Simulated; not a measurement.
# The self-interstitial O_i (6-fold void) in LiLaO2 (P2_1/c) at charge 0

One charge state (0) of a self-interstitial in LiLaO2 (P2_1/c), run in a cell of 64 host atoms with 1 O put in.

Program: an electronic-structure code. Level of theory: plane-wave PAW DFT, PBEsol; relaxation and single points of a defect supercell. Results are calculated unless marked as measured.

### 1. Set-up

The cell holds 65 atoms: 16 Li, 16 La and 33 O. Its edges and angles: a = 10.981 Å, b = 9.563 Å, c = 10.981 Å, α = 111.2°, β = 111.8°, γ = 111.1°. It derives from LiLaO2 (space group P2_1/c). Nearest the centre at fractional (0.166, 0.562, 0.500): O65 at 0.00 Å, Li5 at 2.01 Å, O61 at 2.02 Å, O34 at 2.03 Å, La22 at 2.04 Å, O46 at 2.05 Å, La17 at 2.09 Å, O43 at 2.55 Å.

Screening for the image-charge correction: ε∞ = (4.50, 4.58, 4.51), ε0 = principal values (19.87, 20.07, 24.42), from a response run on this crystal (DFPT, PBEsol) at that run's own cell.

The cell's shortest repeat is 9.6 Å.

### 2. Geometry, PBEsol

Each atom starts 0.05 Å or so off its site in a random direction. Forces are taken at one point at (¼, ¼, ¼).

Input file q0.relax/input.yaml:

```yaml
crystal:
  lattice:
    - [-7.10172383, 6.15869257, 5.67639954]
    - [4.55785073, -6.15869257, 5.72242795]
    - [7.10172383, 6.15869257, -5.67639954]
  atoms:
    - { symbol: Li, position: [0.33570452, 0.3238903, 0.34722589] }
    - { symbol: Li, position: [0.33570452, 0.8238903, 0.84722589] }
    - { symbol: Li, position: [0.83570452, 0.3238903, 0.84722589] }
    - { symbol: Li, position: [0.83570452, 0.8238903, 0.34722589] }
    - { symbol: Li, position: [0.02333559, 0.4261097, 0.26181421] }
    - { symbol: Li, position: [0.02333559, 0.9261097, 0.76181421] }
    - { symbol: Li, position: [0.52333559, 0.4261097, 0.76181421] }
    - { symbol: Li, position: [0.52333559, 0.9261097, 0.26181421] }
    - { symbol: Li, position: [0.16429548, 0.1761097, 0.65277411] }
    - { symbol: Li, position: [0.16429548, 0.6761097, 0.15277411] }
    - { symbol: Li, position: [0.66429548, 0.1761097, 0.15277411] }
    - { symbol: Li, position: [0.66429548, 0.6761097, 0.65277411] }
    - { symbol: Li, position: [0.47666441, 0.0738903, 0.73818579] }
    - { symbol: Li, position: [0.47666441, 0.5738903, 0.23818579] }
    - { symbol: Li, position: [0.97666441, 0.0738903, 0.23818579] }
    - { symbol: Li, position: [0.97666441, 0.5738903, 0.73818579] }
    - { symbol: La, position: [0.31346854, 0.49787746, 0.61403179] }
    - { symbol: La, position: [0.31346854, 0.99787746, 0.11403179] }
    - { symbol: La, position: [0.81346854, 0.49787746, 0.11403179] }
    - { symbol: La, position: [0.81346854, 0.99787746, 0.61403179] }
    - { symbol: La, position: [0.11615433, 0.25212254, 0.06559107] }
    - { symbol: La, position: [0.11615433, 0.75212254, 0.56559107] }
    - { symbol: La, position: [0.61615433, 0.25212254, 0.56559107] }
    - { symbol: La, position: [0.61615433, 0.75212254, 0.06559107] }
    - { symbol: La, position: [0.18653146, 0.00212254, 0.38596821] }
    - { symbol: La, position: [0.18653146, 0.50212254, 0.88596821] }
    - { symbol: La, position: [0.68653146, 0.00212254, 0.88596821] }
    - { symbol: La, position: [0.68653146, 0.50212254, 0.38596821] }
    - { symbol: La, position: [0.38384567, 0.24787746, 0.93440893] }
    - { symbol: La, position: [0.38384567, 0.74787746, 0.43440893] }
    - { symbol: La, position: [0.88384567, 0.24787746, 0.43440893] }
    - { symbol: La, position: [0.88384567, 0.74787746, 0.93440893] }
    - { symbol: O, position: [0.12729314, 0.05250471, 0.16469353] }
    - { symbol: O, position: [0.12729314, 0.55250471, 0.66469353] }
    - { symbol: O, position: [0.62729314, 0.05250471, 0.66469353] }
    - { symbol: O, position: [0.62729314, 0.55250471, 0.16469353] }
    - { symbol: O, position: [0.11218881, 0.19749529, 0.82478842] }
    - { symbol: O, position: [0.11218881, 0.69749529, 0.32478842] }
    - { symbol: O, position: [0.61218881, 0.19749529, 0.32478842] }
    - { symbol: O, position: [0.61218881, 0.69749529, 0.82478842] }
    - { symbol: O, position: [0.37270686, 0.44749529, 0.83530647] }
    - { symbol: O, position: [0.37270686, 0.94749529, 0.33530647] }
    - { symbol: O, position: [0.87270686, 0.44749529, 0.33530647] }
    - { symbol: O, position: [0.87270686, 0.94749529, 0.83530647] }
    - { symbol: O, position: [0.38781119, 0.30250471, 0.17521158] }
    - { symbol: O, position: [0.38781119, 0.80250471, 0.67521158] }
    - { symbol: O, position: [0.88781119, 0.30250471, 0.67521158] }
    - { symbol: O, position: [0.88781119, 0.80250471, 0.17521158] }
    - { symbol: O, position: [0.08328271, 0.18499896, 0.47130777] }
    - { symbol: O, position: [0.08328271, 0.68499896, 0.97130777] }
    - { symbol: O, position: [0.58328271, 0.18499896, 0.97130777] }
    - { symbol: O, position: [0.58328271, 0.68499896, 0.47130777] }
    - { symbol: O, position: [0.28630881, 0.06500104, 0.64828375] }
    - { symbol: O, position: [0.28630881, 0.56500104, 0.14828375] }
    - { symbol: O, position: [0.78630881, 0.06500104, 0.14828375] }
    - { symbol: O, position: [0.78630881, 0.56500104, 0.64828375] }
    - { symbol: O, position: [0.41671729, 0.31500104, 0.52869223] }
    - { symbol: O, position: [0.41671729, 0.81500104, 0.02869223] }
    - { symbol: O, position: [0.91671729, 0.31500104, 0.02869223] }
    - { symbol: O, position: [0.91671729, 0.81500104, 0.52869223] }
    - { symbol: O, position: [0.21369119, 0.43499896, 0.35171625] }
    - { symbol: O, position: [0.21369119, 0.93499896, 0.85171625] }
    - { symbol: O, position: [0.71369119, 0.43499896, 0.85171625] }
    - { symbol: O, position: [0.71369119, 0.93499896, 0.35171625] }
  supercell: [1, 1, 1]
  defects:
    - { interstitial: { symbol: O, position: [0.165651, 0.562447, 0.500362] } }
basis:
  ecutwfc: 420
  xc_grid: 2
hamiltonian:
  xc: pbesol
kpoints:
  mp_grid: { grid: [1, 1, 1], shift: [0.25, 0.25, 0.25] }
scf:
  occupations: { method: fixed }
  max_iter: 80
output:
  forces: true
  charged_corrections:
    epsilon: [4.5, 4.58, 4.51]
    static_epsilon: [[20.94, 0.0, 1.74], [0.0, 19.87, 0.0], [1.74, 0.0, 23.55]]
relax:
  f_tol: 0.02
  max_steps: 80
  random_displacement: { amplitude: 0.05, seed: 2183 }
checkpoint:
  write: "../q0.relax.run"
  compress: false
  write_wavefunctions: true
  write_every: 100000
```

Run with:

```console
$ dft run input.yaml --threads 4 --pin off --max-ram 7536MiB --backend cpu --events-out ev --progress --plain --runs-dir out
```

Numbers of over 12 decimals in the logs are rounded to 6 here.

What it wrote:

```text
[... repeated set-up lines and file paths are left out, and long positions are rounded to six places ...]
Engine: dft, aarch64-unknown-linux-gnu
Pseudopotentials: kind: paw
Pseudopotential: Li, paw, valence charge 3, recommended cutoff 420 eV (normal), Li.paw
Pseudopotential: La, paw, valence charge 11, recommended cutoff 420 eV (normal), La.paw
Pseudopotential: O, paw, valence charge 6, recommended cutoff 420 eV (normal), O.paw
Functional definition: PBEsol
  exchange = pbesol_x
  correlation = pbesol_c
Crystal: 65 atoms, lattice volume = 819.245 Å³
Basis set: ecut = 420 eV, 16015 PW (Γ), exchange–correlation on 150×128×150 points (8 copies of the dense FFT grid, shifted against one another)
Bands: 276, of which v1, the nominal top of the filled ones, is band 211 counted from 1 (210 counted from 0)
Symmetry: 1 space group operations
k-points: 1
Non-local potential: Li, projectors of the file, l = 0: 3, l = 1: 2, l = 2: 1
Non-local potential: La, projectors of the file, l = 0: 3, l = 1: 2, l = 2: 2, l = 3: 3
Non-local potential: O, projectors of the file, l = 0: 2, l = 1: 2, l = 2: 1
PAW form: soft (Blöchl's): semilocal exchange-correlation on the pseudo side does not see the compensation charge
PAW frozen core: La, regenerated for the run's functional, and the local potential with it (the file was generated under x = pbe(κ = 0.804, μ = 0.219515), c = pbe(β = 0.066725))
PAW frozen core: O, regenerated for the run's functional, and the local potential with it (the file was generated under x = pbe(κ = 0.804, μ = 0.219515), c = pbe(β = 0.066725))
PAW one-centre angular grid: Li, 110 points (default); XC on 64 Gauss nodes
PAW one-centre angular grid: La, 590 points (default); XC on 64 Gauss nodes
PAW one-centre angular grid: O, 110 points (default); XC on 64 Gauss nodes
Initial density: superposition of atomic densities (neutral atoms: chi_scale 0, normalization atom), corrected by the library's trained network
Initial wavefunctions: pseudopotential atomic-orbital guess
Functional: x = pbesol(κ = 0.804, μ = 0.123457), c = pbesol(β = 0.046)
SCF iter   1: F=—  HF=-120431.437185 eV  |F-HF|=—  |Δ(HF+E_count)|=         —  Δρ=2.19e-2  dr2=4.45e0  ethr=1.77e-3  ⟨swp⟩=4.0  Hψ=945  notcnv=0  defer=62
preconditioner: auto → Resta (q_TF=auto, 2.443 Å⁻¹)  ε∞=5.1  [insulator: Δε(μ)=0.422 eV  Ē_g=12.056 eV  n_scr=206 (ndim 8)  ℏωp=24.5 eV  f_vac=0.000  ε∞_Penn≈5.1]
SCF iter   2: F=—  HF=-120431.275020 eV  |F-HF|=—  |Δ(HF+E_count)|=   1.62e-1  Δρ=4.03e-2  dr2=1.37e1  ethr=1.05e-3  ⟨swp⟩=3.0  Hψ=479  notcnv=0  defer=58  recentre
SCF iter   3: F=—  HF=-120430.946310 eV  |F-HF|=—  |Δ(HF+E_count)|=   3.29e-1  Δρ=1.56e-2  dr2=2.17e0  ethr=1.05e-3  ⟨swp⟩=3.0  Hψ=473  notcnv=0  defer=61
SCF iter   4: F=—  HF=-120430.701247 eV  |F-HF|=—  |Δ(HF+E_count)|=   2.45e-1  Δρ=1.12e-2  dr2=1.05e0  ethr=5.14e-4  ⟨swp⟩=3.0  Hψ=386  notcnv=0  defer=62
SCF iter   5: F=—  HF=-120430.613166 eV  |F-HF|=—  |Δ(HF+E_count)|=   8.81e-2  Δρ=2.83e-2  dr2=5.93e0  ethr=2.48e-4  ⟨swp⟩=3.0  Hψ=372  notcnv=0  defer=63  recentre
SCF iter   6: F=—  HF=-120430.572520 eV  |F-HF|=—  |Δ(HF+E_count)|=   4.06e-2  Δρ=7.38e-3  dr2=4.06e-1  ethr=2.48e-4  ⟨swp⟩=2.0  Hψ=286  notcnv=0  defer=63
SCF iter   7: F=—  HF=-120430.555791 eV  |F-HF|=—  |Δ(HF+E_count)|=   1.67e-2  Δρ=5.96e-3  dr2=2.76e-1  ethr=9.63e-5  ⟨swp⟩=2.0  Hψ=220  notcnv=0  defer=59
SCF iter   8: F=—  HF=-120430.544698 eV  |F-HF|=—  |Δ(HF+E_count)|=   1.11e-2  Δρ=4.53e-3  dr2=1.46e-1  ethr=6.54e-5  ⟨swp⟩=2.0  Hψ=220  notcnv=0  defer=61
SCF iter   9: F=—  HF=-120430.542826 eV  |F-HF|=—  |Δ(HF+E_count)|=   1.87e-3  Δρ=1.14e-3  dr2=1.01e-2  ethr=3.45e-5  ⟨swp⟩=2.0  Hψ=220  notcnv=0  defer=59
SCF iter  10: F=—  HF=-120430.542550 eV  |F-HF|=—  |Δ(HF+E_count)|=   2.75e-4  Δρ=3.57e-4  dr2=1.13e-3  ethr=2.40e-6  ⟨swp⟩=1.0  Hψ=219  notcnv=0  defer=59
SCF iter  11: F=—  HF=-120430.542567 eV  |F-HF|=—  |Δ(HF+E_count)|=   1.68e-5  Δρ=9.01e-4  dr2=5.73e-3  ethr=2.68e-7  ⟨swp⟩=2.0  Hψ=461  notcnv=0  defer=59
SCF iter  12: F=—  HF=-120430.542488 eV  |F-HF|=—  |Δ(HF+E_count)|=   7.90e-5  Δρ=6.96e-5  dr2=2.58e-5  ethr=2.68e-7  ⟨swp⟩=1.0  Hψ=219  notcnv=0  defer=59
SCF iter  13: F=-120430.542485 eV  HF=-120430.542489 eV  |F-HF|=3.90e-6  |Δ(HF+E_count)|=   1.00e-6  Δρ=3.96e-5  dr2=8.27e-6  ethr=2.37e-9  ⟨swp⟩=4.0  Hψ=702  notcnv=0
SCF 1 converged in 13 iterations: F = -120430.542485 eV  dr2 = 8.27e-6
  greatest PAW one-centre occupation: 1.000 electrons in one spin orbital (limit 2), on the Li atom at site 4 (counted from 0), in its partial waves of l = 0
relax step   1: F+E_penalty+E_count = -120430.54248530 eV  Δ(F+E_penalty+E_count) = +0.000e0 eV  max|allowed force component| = 3.959e0 eV/Å  Δτ_max = 0.0000 Å  (13 SCF iters, dr2 threshold 1.00e-5 eV, accepted)
[... the SCF cycles and remarks between the steps are left out from here to the last step ...]
relax step   2: F+E_penalty+E_count = -120432.24919927 eV  Δ(F+E_penalty+E_count) = -1.707e0 eV  max|allowed force component| = 2.110e0 eV/Å  Δτ_max = 0.1940 Å  (8 SCF iters, dr2 threshold 1.00e-4 eV, accepted)
relax step   3: F+E_penalty+E_count = -120433.13687624 eV  Δ(F+E_penalty+E_count) = -8.877e-1 eV  max|allowed force component| = 1.698e0 eV/Å  Δτ_max = 0.1793 Å  (7 SCF iters, dr2 threshold 1.00e-4 eV, accepted)
relax step   4: F+E_penalty+E_count = -120433.65471646 eV  Δ(F+E_penalty+E_count) = -5.178e-1 eV  max|allowed force component| = 1.797e0 eV/Å  Δτ_max = 0.1647 Å  (8 SCF iters, dr2 threshold 1.00e-4 eV, accepted)
relax step   5: F+E_penalty+E_count = -120434.11456754 eV  Δ(F+E_penalty+E_count) = -4.599e-1 eV  max|allowed force component| = 1.631e0 eV/Å  Δτ_max = 0.2000 Å  (7 SCF iters, dr2 threshold 1.00e-4 eV, accepted)
relax step   6: F+E_penalty+E_count = -120434.07272812 eV  Δ(F+E_penalty+E_count) = +4.184e-2 eV  max|allowed force component| = 3.719e0 eV/Å  Δτ_max = 0.1973 Å  (6 SCF iters, dr2 threshold 1.00e-4 eV, rejected (line search))
relax step   7: F+E_penalty+E_count = -120434.29975850 eV  Δ(F+E_penalty+E_count) = -1.852e-1 eV  max|allowed force component| = 8.747e-1 eV/Å  Δτ_max = 0.0960 Å  (9 SCF iters, accepted)
relax step   8: F+E_penalty+E_count = -120434.38846270 eV  Δ(F+E_penalty+E_count) = -8.870e-2 eV  max|allowed force component| = 4.361e-1 eV/Å  Δτ_max = 0.1000 Å  (6 SCF iters, dr2 threshold 1.00e-4 eV, accepted)
relax step   9: F+E_penalty+E_count = -120434.46846172 eV  Δ(F+E_penalty+E_count) = -8.000e-2 eV  max|allowed force component| = 2.370e-1 eV/Å  Δτ_max = 0.1467 Å  (6 SCF iters, dr2 threshold 4.73e-5 eV, accepted)
relax step  10: F+E_penalty+E_count = -120434.50644024 eV  Δ(F+E_penalty+E_count) = -3.798e-2 eV  max|allowed force component| = 5.769e-1 eV/Å  Δτ_max = 0.1944 Å  (7 SCF iters, dr2 threshold 1.40e-5 eV, accepted)
relax step  11: F+E_penalty+E_count = -120434.58370779 eV  Δ(F+E_penalty+E_count) = -7.727e-2 eV  max|allowed force component| = 5.267e-1 eV/Å  Δτ_max = 0.0774 Å  (5 SCF iters, dr2 threshold 9.83e-5 eV, accepted)
relax step  12: F+E_penalty+E_count = -120434.71476431 eV  Δ(F+E_penalty+E_count) = -1.311e-1 eV  max|allowed force component| = 4.153e-1 eV/Å  Δτ_max = 0.2000 Å  (6 SCF iters, dr2 threshold 1.00e-4 eV, accepted)
relax step  13: F+E_penalty+E_count = -120434.78281470 eV  Δ(F+E_penalty+E_count) = -6.805e-2 eV  max|allowed force component| = 3.203e-1 eV/Å  Δτ_max = 0.1946 Å  (6 SCF iters, dr2 threshold 1.00e-4 eV, accepted)
relax step  14: F+E_penalty+E_count = -120434.83915859 eV  Δ(F+E_penalty+E_count) = -5.634e-2 eV  max|allowed force component| = 3.053e-1 eV/Å  Δτ_max = 0.2000 Å  (6 SCF iters, dr2 threshold 6.10e-5 eV, accepted)
relax step  15: F+E_penalty+E_count = -120434.85509919 eV  Δ(F+E_penalty+E_count) = -1.594e-2 eV  max|allowed force component| = 1.157e-1 eV/Å  Δτ_max = 0.0528 Å  (5 SCF iters, dr2 threshold 5.54e-5 eV, accepted)
relax step  16: F+E_penalty+E_count = -120434.84746270 eV  Δ(F+E_penalty+E_count) = +7.636e-3 eV  max|allowed force component| = 3.667e-1 eV/Å  Δτ_max = 0.2000 Å  (8 SCF iters, dr2 threshold 1.92e-6 eV, rejected (line search))
relax step  17: F+E_penalty+E_count = -120434.86363947 eV  Δ(F+E_penalty+E_count) = -8.540e-3 eV  max|allowed force component| = 4.605e-2 eV/Å  Δτ_max = 0.0970 Å  (8 SCF iters, accepted)
relax step  18: F+E_penalty+E_count = -120434.86840473 eV  Δ(F+E_penalty+E_count) = -4.765e-3 eV  max|allowed force component| = 4.284e-2 eV/Å  Δτ_max = 0.1000 Å  (7 SCF iters, accepted)
relax step  19: F+E_penalty+E_count = -120434.87118836 eV  Δ(F+E_penalty+E_count) = -2.784e-3 eV  max|allowed force component| = 6.349e-2 eV/Å  Δτ_max = 0.1137 Å  (8 SCF iters, accepted)
relax step  20: F+E_penalty+E_count = -120434.87350479 eV  Δ(F+E_penalty+E_count) = -2.316e-3 eV  max|allowed force component| = 6.316e-2 eV/Å  Δτ_max = 0.0656 Å  (5 SCF iters, dr2 threshold 3.49e-6 eV, accepted)
relax step  21: F+E_penalty+E_count = -120434.87518108 eV  Δ(F+E_penalty+E_count) = -1.676e-3 eV  max|allowed force component| = 3.822e-2 eV/Å  Δτ_max = 0.0169 Å  (5 SCF iters, dr2 threshold 3.95e-6 eV, accepted)
relax step  22: F+E_penalty+E_count = -120434.87589886 eV  Δ(F+E_penalty+E_count) = -7.178e-4 eV  max|allowed force component| = 2.105e-2 eV/Å  Δτ_max = 0.0087 Å  (5 SCF iters, dr2 threshold 5.35e-7 eV, accepted)
SCF iter   1: F=—  HF=-120434.876204 eV  |F-HF|=—  |Δ(HF+E_count)|=         —  Δρ=2.17e-4  dr2=2.80e-4  ethr=8.60e-7  ⟨swp⟩=4.0  Hψ=524  notcnv=0  defer=63
SCF iter   2: F=—  HF=-120434.876167 eV  |F-HF|=—  |Δ(HF+E_count)|=   3.78e-5  Δρ=1.08e-4  dr2=6.53e-5  ethr=6.64e-8  ⟨swp⟩=2.0  Hψ=382  notcnv=0  defer=57
SCF iter   3: F=—  HF=-120434.876257 eV  |F-HF|=—  |Δ(HF+E_count)|=   9.05e-5  Δρ=5.25e-5  dr2=2.30e-5  ethr=1.55e-8  ⟨swp⟩=2.0  Hψ=398  notcnv=0  defer=57
SCF iter   4: F=—  HF=-120434.876253 eV  |F-HF|=—  |Δ(HF+E_count)|=   4.45e-6  Δρ=1.08e-5  dr2=1.12e-6  ethr=5.46e-9  ⟨swp⟩=2.0  Hψ=317  notcnv=0  defer=57
SCF iter   5: F=-120434.876253 eV  HF=-120434.876253 eV  |F-HF|=3.91e-8  |Δ(HF+E_count)|=   8.74e-8  Δρ=3.77e-6  dr2=9.95e-8  ethr=2.37e-11  ⟨swp⟩=3.0  Hψ=954  notcnv=0
SCF 23 converged in 5 iterations: F = -120434.876253 eV  dr2 = 9.95e-8
relax step  23: F+E_penalty+E_count = -120434.87625260 eV  Δ(F+E_penalty+E_count) = -3.537e-4 eV  max|allowed force component| = 1.852e-2 eV/Å  Δτ_max = 0.0044 Å  (5 SCF iters, accepted)
NSCF: frozen V_eff on 1 k-points
the band table was solved once a step of the walk had ended and its energy, with any forces and stress, was formed, with the checks that follow a solve (1412 applications of the Hamiltonian). They found nothing against the state; [...]
SCF converged after 5 iterations
Free energy (F): -120434.876253 eV
Harris-Foulkes:  -120434.876253 eV  (|F-HF|=3.91e-8)
Internal energy: -120434.876253 eV  (E = F + TS)
E sigma→0 (E₀):  -120434.876253 eV
Fermi energy:    8.738866 eV
--- Per-component energies (eV) ---
  E_band       = -1231.466527
  E_kinetic    = 9250.402854
  E_local      = -16309.977481  (includes V_loc(G=0)·N_el)
  E_nonlocal   = 2634.533725
  E_hartree    = 5665.552094
  E_xc         = -4834.054362
  E_vxc        = -5722.708285  (∫ρ·V_xc dr)
  E_paw        = -90608.014199  (= ΣΔE_a)
  E_vpaw       = -2414.901305  (= ΣTr[D̂ρ^β])
  E_aug_tail   = 0.079914  (compensation charges beyond the density's cutoff)
  E_ewald      = -26237.275451
  E_core_change = 3.876652  (= ΣΔE_core)
  E_smearing   = -0.000000  (= −TS)
  E_closure    = 0.000000  (closes the sum)
  Σ components = -120434.876253   (vs F -120434.876253, Δ=0.00e0)
--- Forces (eV/Å), atoms counted from 1 ---
  atom   1  Li     0.00069609    -0.00076110     0.00037902
  atom   2  Li     0.00297013    -0.00254141    -0.00035751
  [... 2 atoms left out ...]
  atom   5  Li    -0.00114337     0.00128747    -0.00645610
  [... 11 atoms left out ...]
  atom  17  La    -0.00068870    -0.00276574    -0.00430479
  [... 4 atoms left out ...]
  atom  22  La     0.00571695     0.00004751     0.00274376
  [... 7 atoms left out ...]
  atom  30  La     0.00029084     0.00143036    -0.00328177
  [... 3 atoms left out ...]
  atom  34  O     -0.00196159    -0.00163545    -0.00107475
  [... 3 atoms left out ...]
  atom  38  O     -0.00011085     0.00022002     0.00081603
  [... 4 atoms left out ...]
  atom  43  O     -0.00019387     0.00133733    -0.00260737
  [... 2 atoms left out ...]
  atom  46  O     -0.00622608     0.00339835    -0.00446853
  [... 14 atoms left out ...]
  atom  61  O      0.00070542     0.00140520    -0.01346176
  [... 3 atoms left out ...]
  atom  65  O     -0.00278036    -0.00115289     0.01852368
  max |Σ_I F_I| component: 2.17e-4 eV/Å
--- Band table (eV) ---
  k-point 0: bands = ["-33.9108", "-33.9083", "-33.8397", "-33.8379", [... 268 left out ...] "14.1527", "14.1556", "14.1682", "14.1742"]
--- Relaxed structure (23 steps of the walk, 21 accepted, 0 SCFs on fresh bases) ---
  F+E_penalty+E_count = -120434.87625260 eV   max|allowed force component| = 1.852e-2 eV/Å
  atoms:
    - { symbol: Li, position: [0.351239, 0.315215, 0.347382] }
    - { symbol: Li, position: [0.328988, 0.815086, 0.845335] }
    [... 2 atoms left out ...]
    - { symbol: Li, position: [-0.067350, 0.328733, 0.215231] }
    [... 11 atoms left out ...]
    - { symbol: La, position: [0.311799, 0.491069, 0.621271] }
    [... 4 atoms left out ...]
    - { symbol: La, position: [0.123134, 0.753727, 0.565291] }
    [... 7 atoms left out ...]
    - { symbol: La, position: [0.388709, 0.767104, 0.441811] }
    [... 3 atoms left out ...]
    - { symbol: O, position: [0.128059, 0.554001, 0.671115] }
    [... 3 atoms left out ...]
    - { symbol: O, position: [0.118608, 0.714308, 0.329112] }
    [... 4 atoms left out ...]
    - { symbol: O, position: [0.869069, 0.454783, 0.335849] }
    [... 2 atoms left out ...]
    - { symbol: O, position: [0.381916, 0.784418, 0.669109] }
    [... 14 atoms left out ...]
    - { symbol: O, position: [0.269203, 0.454157, 0.369750] }
    [... 3 atoms left out ...]
    - { symbol: O, position: [0.112342, 0.352724, 0.337354] }
```

Elapsed: 3.3 min, on 4 threads of Arm Neoverse V2, shared host; peak memory 1.6 GiB; 12 min of CPU time.

(Part 1 of 2 ends here.)

[Logs are printed without paths, hosts, clocks, repeated set-up lines and the standing remarks that a program may print on its own settings, such as how far it seeks lower states.]

[Hosts, paths, dates, database ids (printed as entryN), source tags and the programs' standing remarks are cut or masked in the printed files.]

[A defect's name tells the site on which it was built; relaxed atoms can leave that site.]

[For some hosts the program warned that the k-mesh of the response run may be too coarse for force constants and the static dielectric constant; such warnings are not shown here.]
